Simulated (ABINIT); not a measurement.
# Optical response of PbI2

Aim: the dielectric function of PbI2, and the optical constants that follow from it.

Main program and level: ABINIT 10.8.3; DFT, PBE, plane waves with norm-conserving potentials (PseudoDojo), scalar-relativistic, independent-particle linear optical response without local fields.

### 1. The starting structure

The structure is trigonal, space group P-3m1 (No. 164). The conventional cell has a = 4.555 Å, b = 4.555 Å, c = 6.977 Å, α = 90.00°, β = 90.00°, γ = 120.00°. Nearest to Pb lie 6 I at 3.21 Å. Nearest to I lie 3 Pb at 3.21 Å. Farther neighbours and most contacts between anions are not listed.

### 2. Ground state, bands and velocity matrix elements

First the ground state: is it a metal or has it a gap?

This step: DFT, PBE, plane waves with norm-conserving potentials (PseudoDojo), scalar-relativistic, ground state, bands at fixed density and velocity matrix elements (ABINIT 10.8.3).

run.abi

```
# ground state, bands on a dense mesh, and the derivatives d/dk of the wave functions
ndtset 3

ngkpt1 6 6 4
shiftk1 0.0 0.0 0.0
tolvrs1 1.0d-12
nband1 18
prtden1 1

iscf2 -2
getden2 1
ngkpt2 8 8 5
shiftk2 0.0 0.0 0.0
kptopt2 1
nband2 64
nbdbuf2 4
tolwfr2 1.0d-14

optdriver3 8
wfk_task3 "wfk_ddk"
prtevk3 1
getwfk3 2
getden3 1
iscf3 -2
ngkpt3 8 8 5
shiftk3 0.0 0.0 0.0
kptopt3 1
nband3 64

nshiftk 1
occopt 3
tsmear 0.001837
ecut 35.0
nstep 80
iomode 3
chksymbreak 0
chkprim 0
chksymtnons 0
acell 3*1.0 Angstrom
rprim
  4.554999999978 0.000000000000 0.000000000000
  -2.277499999989 3.944745714219 0.000000000000
  0.000000000000 0.000000000000 6.977000000000
natom 3
ntypat 2
znucl 82 53
typat 1 2 2
xred
  0.000000000000 0.000000000000 0.000000000000
  0.666666666667 0.333333333333 0.735000000000
  0.333333333333 0.666666666667 0.265000000000
pseudos "Pb.upf, I.upf"
```

Run with:

```bash
mpirun -n 4 abinit run.abi
```

Numbers of over 12 decimals in the logs are rounded to 6 here.

What it wrote:

```text
DATASET    1 : space group P-3 m 1 (#164); Bravais hP (primitive hexag.)
 DATASET    2 : space group P-3 m 1 (#164); Bravais hP (primitive hexag.)
 DATASET    3 : space group P-3 m 1 (#164); Bravais hP (primitive hexag.)
            ngfft          48      48      72
                         0.01389    0.01389    0.04167    0.04167    0.04167    0.04167
                         0.04167    0.08333    0.08333    0.08333    0.02778    0.00694
                         0.04167    0.04167    0.02083    0.04167    0.08333    0.01389
                         0.03750    0.03750    0.01875    0.01875    0.00625    0.01875
                         0.01875    0.01875    0.01875    0.01875    0.01875    0.01875
                         0.03750    0.03750    0.03750    0.03750    0.03750    0.03750
                         0.03750    0.00625    0.01875    0.01875    0.01875    0.01875
                         0.01875    0.01875    0.01875    0.03750    0.03750    0.03750
                         0.03750    0.03750    0.03750    0.03750
                         0.03750    0.03750    0.01875    0.01875    0.00625    0.01875
                         0.01875    0.01875    0.01875    0.01875    0.01875    0.01875
                         0.03750    0.03750    0.03750    0.03750    0.03750    0.03750
                         0.03750    0.00625    0.01875    0.01875    0.01875    0.01875
                         0.01875    0.01875    0.01875    0.03750    0.03750    0.03750
                         0.03750    0.03750    0.03750    0.03750
== DATASET  1 ==================================================================
 Real(R)+Recip(G) space primitive vectors, cartesian coordinates (Bohr,Bohr^-1):
 R(1)=  8.6077025  0.0000000  0.0000000  G(1)=  0.1161750  0.0670737  0.0000000
 R(2)= -4.3038513  7.4544890  0.0000000  G(2)=  0.0000000  0.1341474  0.0000000
 R(3)=  0.0000000  0.0000000 13.1846192  G(3)=  0.0000000  0.0000000  0.0758460
 Unit cell volume ucvol=  8.4600459E+02 bohr^3
 Angles (23,13,12)=  9.00000000E+01  9.00000000E+01  1.20000000E+02 degrees
 getcut: wavevector=  0.0000  0.0000  0.0000  ngfft=  48  48  72
     iter   Etot(hartree)      deltaE(h)  residm     vres2
 ETOT  1  -95.748825722415    -9.575E+01 3.668E-01 3.247E+02
 ETOT  2  -96.327275695849    -5.784E-01 1.319E-02 2.719E+01
 ETOT  3  -96.328970026364    -1.694E-03 2.922E-03 1.112E+00
 ETOT  4  -96.329010101069    -4.007E-05 2.147E-03 1.427E-01
 ETOT  5  -96.329013941047    -3.840E-06 7.861E-04 2.999E-02
 ETOT  6  -96.329014739379    -7.983E-07 2.408E-04 2.478E-03
 ETOT  7  -96.329014816864    -7.748E-08 4.066E-04 3.382E-04
 ETOT  8  -96.329014827114    -1.025E-08 1.119E-04 1.359E-05
 ETOT  9  -96.329014827545    -4.306E-10 1.713E-04 2.210E-07
 ETOT 10  -96.329014827554    -9.209E-12 4.129E-05 3.660E-09
 ETOT 11  -96.329014827553     3.126E-13 6.089E-05 1.992E-10
 ETOT 12  -96.329014827552     1.023E-12 1.409E-05 8.031E-12
 ETOT 13  -96.329014827554    -1.464E-12 2.044E-05 2.118E-12
 ETOT 14  -96.329014827551     2.586E-12 4.691E-06 5.917E-14
 At SCF step   14       vres2   =  5.92E-14 < tolvrs=  1.00E-12 =>converged.
 Cartesian components of stress tensor (hartree/bohr^3)
  sigma(1 1)= -6.19518967E-05  sigma(3 2)=  0.00000000E+00
  sigma(2 2)= -6.19518967E-05  sigma(3 1)=  0.00000000E+00
  sigma(3 3)= -6.46385858E-05  sigma(2 1)=  0.00000000E+00
 Mean square residual over all n,k,spin=   10.871E-09; max=  46.913E-07
 Fermi (or HOMO) energy (hartree) =   0.08937   Average Vxc (hartree)=  -0.30261
 Eigenvalues (hartree) for nkpt=  24  k points:
 kpt#   1, nband= 18, wtk=  0.00694, kpt=  0.0000  0.0000  0.0000 (reduced coord)
  -0.54378   -0.54378   -0.54329   -0.54300   -0.54300   -0.40161   -0.37406   -0.20578
   0.00512    0.01016    0.01016    0.01342    0.01342    0.02177    0.13826    0.17140
   2.00000    2.00000    2.00000    2.00000    2.00000    2.00000    2.00000    2.00000
   2.00000    2.00000    2.00000    2.00000    2.00000    2.00000    0.00000    0.00000
kinetic             :  4.08794734717731E+01
hartree             :  2.53591706090668E+01
xc                  : -2.79408775820786E+01
Ewald energy        : -5.60272800698155E+01
psp_core            :  2.74233468312889E+00
local_psp           : -7.07480493749625E+01
non_local_psp       : -1.05937865646630E+01
internal            : -9.63290148275508E+01
'-kT*entropy'       : -5.12492845214498E-13
total_energy        : -9.63290148275513E+01
total_energy_eV     : -2.62124602916733E+03
 Cartesian components of stress tensor (hartree/bohr^3)
  sigma(1 1)= -6.19518967E-05  sigma(3 2)=  0.00000000E+00
  sigma(2 2)= -6.19518967E-05  sigma(3 1)=  0.00000000E+00
  sigma(3 3)= -6.46385858E-05  sigma(2 1)=  0.00000000E+00
-Cartesian components of stress tensor (GPa)         [Pressure=  1.8490E+00 GPa]
== DATASET  2 ==================================================================
 Real(R)+Recip(G) space primitive vectors, cartesian coordinates (Bohr,Bohr^-1):
 R(1)=  8.6077025  0.0000000  0.0000000  G(1)=  0.1161750  0.0670737  0.0000000
 R(2)= -4.3038513  7.4544890  0.0000000  G(2)=  0.0000000  0.1341474  0.0000000
 R(3)=  0.0000000  0.0000000 13.1846192  G(3)=  0.0000000  0.0000000  0.0758460
 Unit cell volume ucvol=  8.4600459E+02 bohr^3
 Angles (23,13,12)=  9.00000000E+01  9.00000000E+01  1.20000000E+02 degrees
 getcut: wavevector=  0.0000  0.0000  0.0000  ngfft=  48  48  72
 Mean square residual over all n,k,spin=   55.331E-16; max=  99.922E-16
 Eigenvalues (hartree) for nkpt=  40  k points:
 kpt#   1, nband= 64, wtk=  0.00313, kpt=  0.0000  0.0000  0.0000 (reduced coord)
  -0.54378   -0.54378   -0.54329   -0.54300   -0.54300   -0.40161   -0.37406   -0.20578
   0.00512    0.01016    0.01016    0.01342    0.01342    0.02177    0.13826    0.17140
   0.17140    0.28351    0.32385    0.33857    0.33967    0.33967    0.36861    0.36861
   0.38248    0.38248    0.43902    0.44349    0.56670    0.59094    0.59094    0.62273
   0.63015    0.63015    0.66513    0.66513    0.68449    0.68646    0.68646    0.74473
   0.82391    0.83155    0.83155    0.89460    0.90066    0.90310    0.90310    0.92548
   0.92548    0.92731    0.92731    0.93141    0.94905    0.95074    1.02051    1.05287
   1.05287    1.06975    1.06975    1.07435    1.07435    1.09875    1.12744    1.16171
== DATASET  3 ==================================================================
            ngfft          48      48      72
                         0.01389    0.01389    0.04167    0.04167    0.04167    0.04167
                         0.04167    0.08333    0.08333    0.08333    0.02778    0.00694
                         0.04167    0.04167    0.02083    0.04167    0.08333    0.01389
                         0.03750    0.03750    0.01875    0.01875    0.00625    0.01875
                         0.01875    0.01875    0.01875    0.01875    0.01875    0.01875
                         0.03750    0.03750    0.03750    0.03750    0.03750    0.03750
                         0.03750    0.00625    0.01875    0.01875    0.01875    0.01875
                         0.01875    0.01875    0.01875    0.03750    0.03750    0.03750
                         0.03750    0.03750    0.03750    0.03750
                         0.03750    0.03750    0.01875    0.01875    0.00625    0.01875
                         0.01875    0.01875    0.01875    0.01875    0.01875    0.01875
                         0.03750    0.03750    0.03750    0.03750    0.03750    0.03750
                         0.03750    0.00625    0.01875    0.01875    0.01875    0.01875
                         0.01875    0.01875    0.01875    0.03750    0.03750    0.03750
                         0.03750    0.03750    0.03750    0.03750
[shortened to cell, iterations, levels, energies and stress; the echo of variables, forces, comments, warnings and credits are left out]
```

Run time: 2.5 min. Hardware: 4 MPI ranks of AMD EPYC 9R45, shared host; peak memory 0.2 GiB; 10 min of CPU time.

This step gave:

```
total energy           : -96.33 Ha
gap on the k-mesh      : 2.291 eV
direct gap on the mesh : 2.291 eV
```

There is a gap, 2.29 eV on this mesh (points off the mesh can give less), so no carriers' term is needed.

### 3. Optical response

With the density converged, the vertical transitions are summed over the zone.

This step: DFT, PBE, plane waves with norm-conserving potentials (PseudoDojo), scalar-relativistic, independent-particle linear optical response without local fields (ABINIT 10.8.3).

optic.abi

```
&FILES
 ddkfile_1 = 'runo_DS3_1_EVK.nc',
 ddkfile_2 = 'runo_DS3_2_EVK.nc',
 ddkfile_3 = 'runo_DS3_3_EVK.nc',
 wfkfile = 'runo_DS2_WFK.nc'
/
&PARAMETERS
 broadening = 0.001837,
 domega = 0.0020212,
 maxomega = 0.80849,
 scissor = 0.0,
 tolerance = 0.002,
 nband_sum = 60
/
&COMPUTATIONS
 num_lin_comp = 2,
 lin_comp = 11, 33,
 num_nonlin_comp = 0,
 num_linel_comp = 0,
 num_nonlin2_comp = 0
/
```

Run with:

```bash
optic optic.abi
```

What it wrote:

```text

 OPTIC has originally been developed by
 S. Sharma, J. K. Dewhurst and C. Ambrosch-Draxl, Phys. Rev. B 67, 165332 (2003), and
 S. Sharma and C. Ambrosch-Draxl, Physica Scripta T 109 (2004).

 rprimd(bohr)      =   8.60770   0.00000   0.00000
                      -4.30385   7.45449   0.00000
                       0.00000   0.00000  13.18462
 natom             =       3
 nkpt,mband        =      40      64
 ecut              =  35.00000 Ha
 newocc: new Fermi energy is       0.089669 , with nelect=     28.000000, Number of bisection calls: 13
 Fermi level: 2.4400  (eV)

 fermie            =   0.08967 Ha   2.44001 eV
 Scissor shift     =   0.00000 Ha
 Tolerance on closeness to singularities     =   0.00200 Ha
 Smearing factor      =   0.00184 Ha
 Will use the antiresonant approximation (meaning that the antiresonant terms are neglected)
 Will not perform the bands decomposition
 linear coeffs to be calculated :
 11 33
 non-linear coeffs to be calculated :

 electronic part of electro-optic coeffs to be calculated :

 non-linear coeffs (V2) to be calculated :

 linear optic matrix elements will be printed :0
 optic : Call pmat2cart
 No scissor shift to be applied. Returning to main optic routine.
 optic : Call linopt
  linopt            1           1
 calculated the component:           1           1   of dielectric function
  with broadening:         (0.000000,1.83700000000000009E-003)
 and scissors shift:   0.000000
 energy window:   44.268964      eV   1.626854      Ha
  linopt            3           3
 calculated the component:           3           3   of dielectric function
  with broadening:         (0.000000,1.83700000000000009E-003)
 and scissors shift:   0.000000
 energy window:   44.268964      eV   1.626854      Ha
 optic : Call nlinopt
 optic : Call linelop
 optic : Call nonlinopt

================================================================================

 Calculation completed.
-
program: optic
version: 10.8.3
start_datetime:
end_datetime:
overall_cpu_time:           0.4
overall_wall_time:           0.4
mpi_procs: 1
omp_threads: 1
...
```

The job ended after 0.97 s (1 thread; peak memory 0.06 GiB).

Read-outs, printed or worked out from the files:

| Item | Value |
| --- | --- |
| electronic dielectric constant ε∞, mean over x, y and z (by symmetry where fewer were run) | 7.203 |

The Im ε has structure finer than the step of the table below, so its rows give means over 1 eV, whole bins alone (the curve runs from 0.0550 to 21.9 eV). Peaks (eV: height): E ∥ x 3.6: 19.1, 4.1: 20.9, 7.6: 7.07; E ∥ z 3.8: 17.2, 4.3: 20.2, 4.5: 21.1, 7.9: 5.66.

Sum at mesh points, not converged in k; values under the direct gap are tails of Lorentzian lines. Im ε against photon energy; means over each step:

```tsv
photon energy (eV)	E ∥ x	E ∥ z
1	0.0408	0.0352
2	0.156	0.198
3	5.45	2.94
4	17.0	15.4
5	6.65	9.75
6	2.16	2.00
7	2.62	1.22
8	4.11	4.49
9	2.85	3.54
10	2.38	2.97
11	2.27	2.09
12	1.31	1.22
13	0.725	0.667
14	0.577	0.553
15	0.633	0.563
16	0.563	0.492
17	0.346	0.329
18	0.294	0.302
19	0.583	0.634
20	0.898	0.839
21	0.230	0.248
```

The reflectivity at normal incidence has structure finer than the step of the table below, so its rows give means over 0.5 eV, whole bins alone (the curve runs from 0.0550 to 21.9 eV). Peaks (eV: height): E ∥ x 3.63: 48.5, 4.56: 62.4, 5.39: 59.8, 6.16: 40.4, 7.86: 37.8, 12.26: 45.0, 12.98: 43.5; E ∥ z 5.00: 66.1, 5.39: 72.4, 5.72: 68.4, 6.21: 70.4, 10.83: 42.0, 12.15: 50.2, 13.36: 42.5.

Sum at mesh points, not converged in k. The reflectivity at normal incidence by photon energy; means over each step:

```tsv
photon energy (eV)	E ∥ x (%)	E ∥ z (%)
0.5	21.4	20.4
1.0	22.1	21.0
1.5	23.4	22.2
2.0	25.5	24.2
2.5	29.6	27.6
3.0	36.8	32.0
3.5	45.5	38.1
4.0	47.1	45.8
4.5	57.7	53.0
5.0	53.2	59.1
5.5	53.3	62.8
6.0	35.2	57.2
6.5	15.3	29.6
7.0	12.5	5.43
7.5	25.7	17.2
8.0	32.4	25.3
8.5	26.2	28.9
9.0	29.8	29.0
9.5	25.7	27.9
10.0	22.8	30.2
10.5	26.2	33.8
11.0	29.4	36.6
11.5	36.7	39.2
12.0	39.3	42.8
12.5	40.5	45.0
13.0	35.4	36.1
13.5	29.7	34.2
14.0	23.3	22.2
14.5	16.7	19.1
15.0	12.4	17.4
15.5	13.9	13.8
16.0	19.7	17.3
16.5	15.0	12.6
17.0	10.5	9.53
17.5	6.70	5.54
18.0	4.71	4.51
18.5	2.02	1.69
19.0	2.04	2.39
19.5	5.91	7.05
20.0	16.2	14.1
20.5	26.5	23.5
21.0	21.3	18.6
21.5	8.53	8.47
```

The loss function −Im 1/ε at q → 0 has structure finer than the step of the table below, so its rows give means over 1 eV, whole bins alone (the curve runs from 0.0550 to 21.9 eV). Peaks (eV: height): E ∥ x 14.4: 2.01, 16.3: 2.51, 20.9: 5.34; E ∥ z 6.5: 1.58, 13.9: 2.25, 15.2: 2.16, 16.3: 2.71, 16.9: 2.22, 20.8: 4.55.

Sum at mesh points, not converged in k; values under the direct gap are tails of Lorentzian lines. Loss function −Im 1/ε at q → 0 against energy loss; means over each step:

```tsv
energy loss (eV)	E ∥ x	E ∥ z
1	6.7e-4	6.5e-4
2	0.00166	0.00242
3	0.0138	0.0158
4	0.0515	0.0410
5	0.105	0.0740
6	0.390	0.300
7	0.293	0.475
8	0.254	0.196
9	0.346	0.285
10	0.415	0.314
11	0.395	0.371
12	0.506	0.480
13	0.987	0.980
14	1.66	1.72
15	1.50	1.72
16	1.84	2.01
17	1.90	1.71
18	0.983	0.894
19	0.560	0.557
20	1.08	1.14
21	2.79	2.63
```

From ε follow the optical constants at some laser and lamp lines:

```tsv
wavelength (nm)	n x	k x	R (%) x	1/α x	n z	k z	R (%) z	1/α z
1550	2.75	0.005	21.8	23 µm	2.67	0.005	20.7	26 µm
1064	2.80	0.009	22.4	9.9 µm	2.72	0.008	21.3	11 µm
532	3.22	0.036	27.7	1.2 µm	3.05	0.083	25.7	514 nm
450	3.64	0.198	32.5	181 nm	3.35	0.316	29.6	113 nm
405	4.07	0.380	37.0	85 nm	3.66	0.282	32.8	114 nm
248	1.08	2.413	57.5	8.2 nm	1.37	3.218	65.8	6.1 nm
193	1.08	0.909	16.2	17 nm	0.41	0.854	39.5	18 nm
```

Below the direct gap, k and the depth come from the tails of the Lorentzian lines, not from transitions.

### 4. What came out

* electronic dielectric constant ε∞, mean over x, y and z (by symmetry where fewer were run) (independent particles): 7.20

What this shows: At this level (PBE, independent particles) PbI2 has a mean ε∞ = 7.20 and n = 2.75 at 1550 nm (E ∥ x). On the mesh the gap is 2.29 eV and the least direct gap 2.29 eV. The static values by axis are 7.33 (x), 6.94 (z). Excitons and phonon-assisted transitions are missing, and so are local fields; PBE gaps are as a rule too small, which pulls the onset down and ε∞ up, while the missing spin-orbit coupling works the other way with such heavy atoms. Spin-orbit coupling is left out although heavy atoms are present. The mesh misses the corner K of the hexagonal zone, so gaps read from it can be too wide where band edges lie there. The sum runs over mesh points 0.20 Å⁻¹ apart with no interpolation, so peaks are partly noise of the mesh and static values carry its error. Besides steps told in other documents, this task had 1 run with a known fault of program or setting; those not told in a step above aren't shown.

[Logs are printed without paths, hosts, clocks, repeated set-up lines and the standing remarks that a program may print on its own settings, such as how far it seeks lower states.]

[Hosts, paths, dates, database ids (printed as entryN), source tags and the programs' standing remarks are cut or masked in the printed files.]
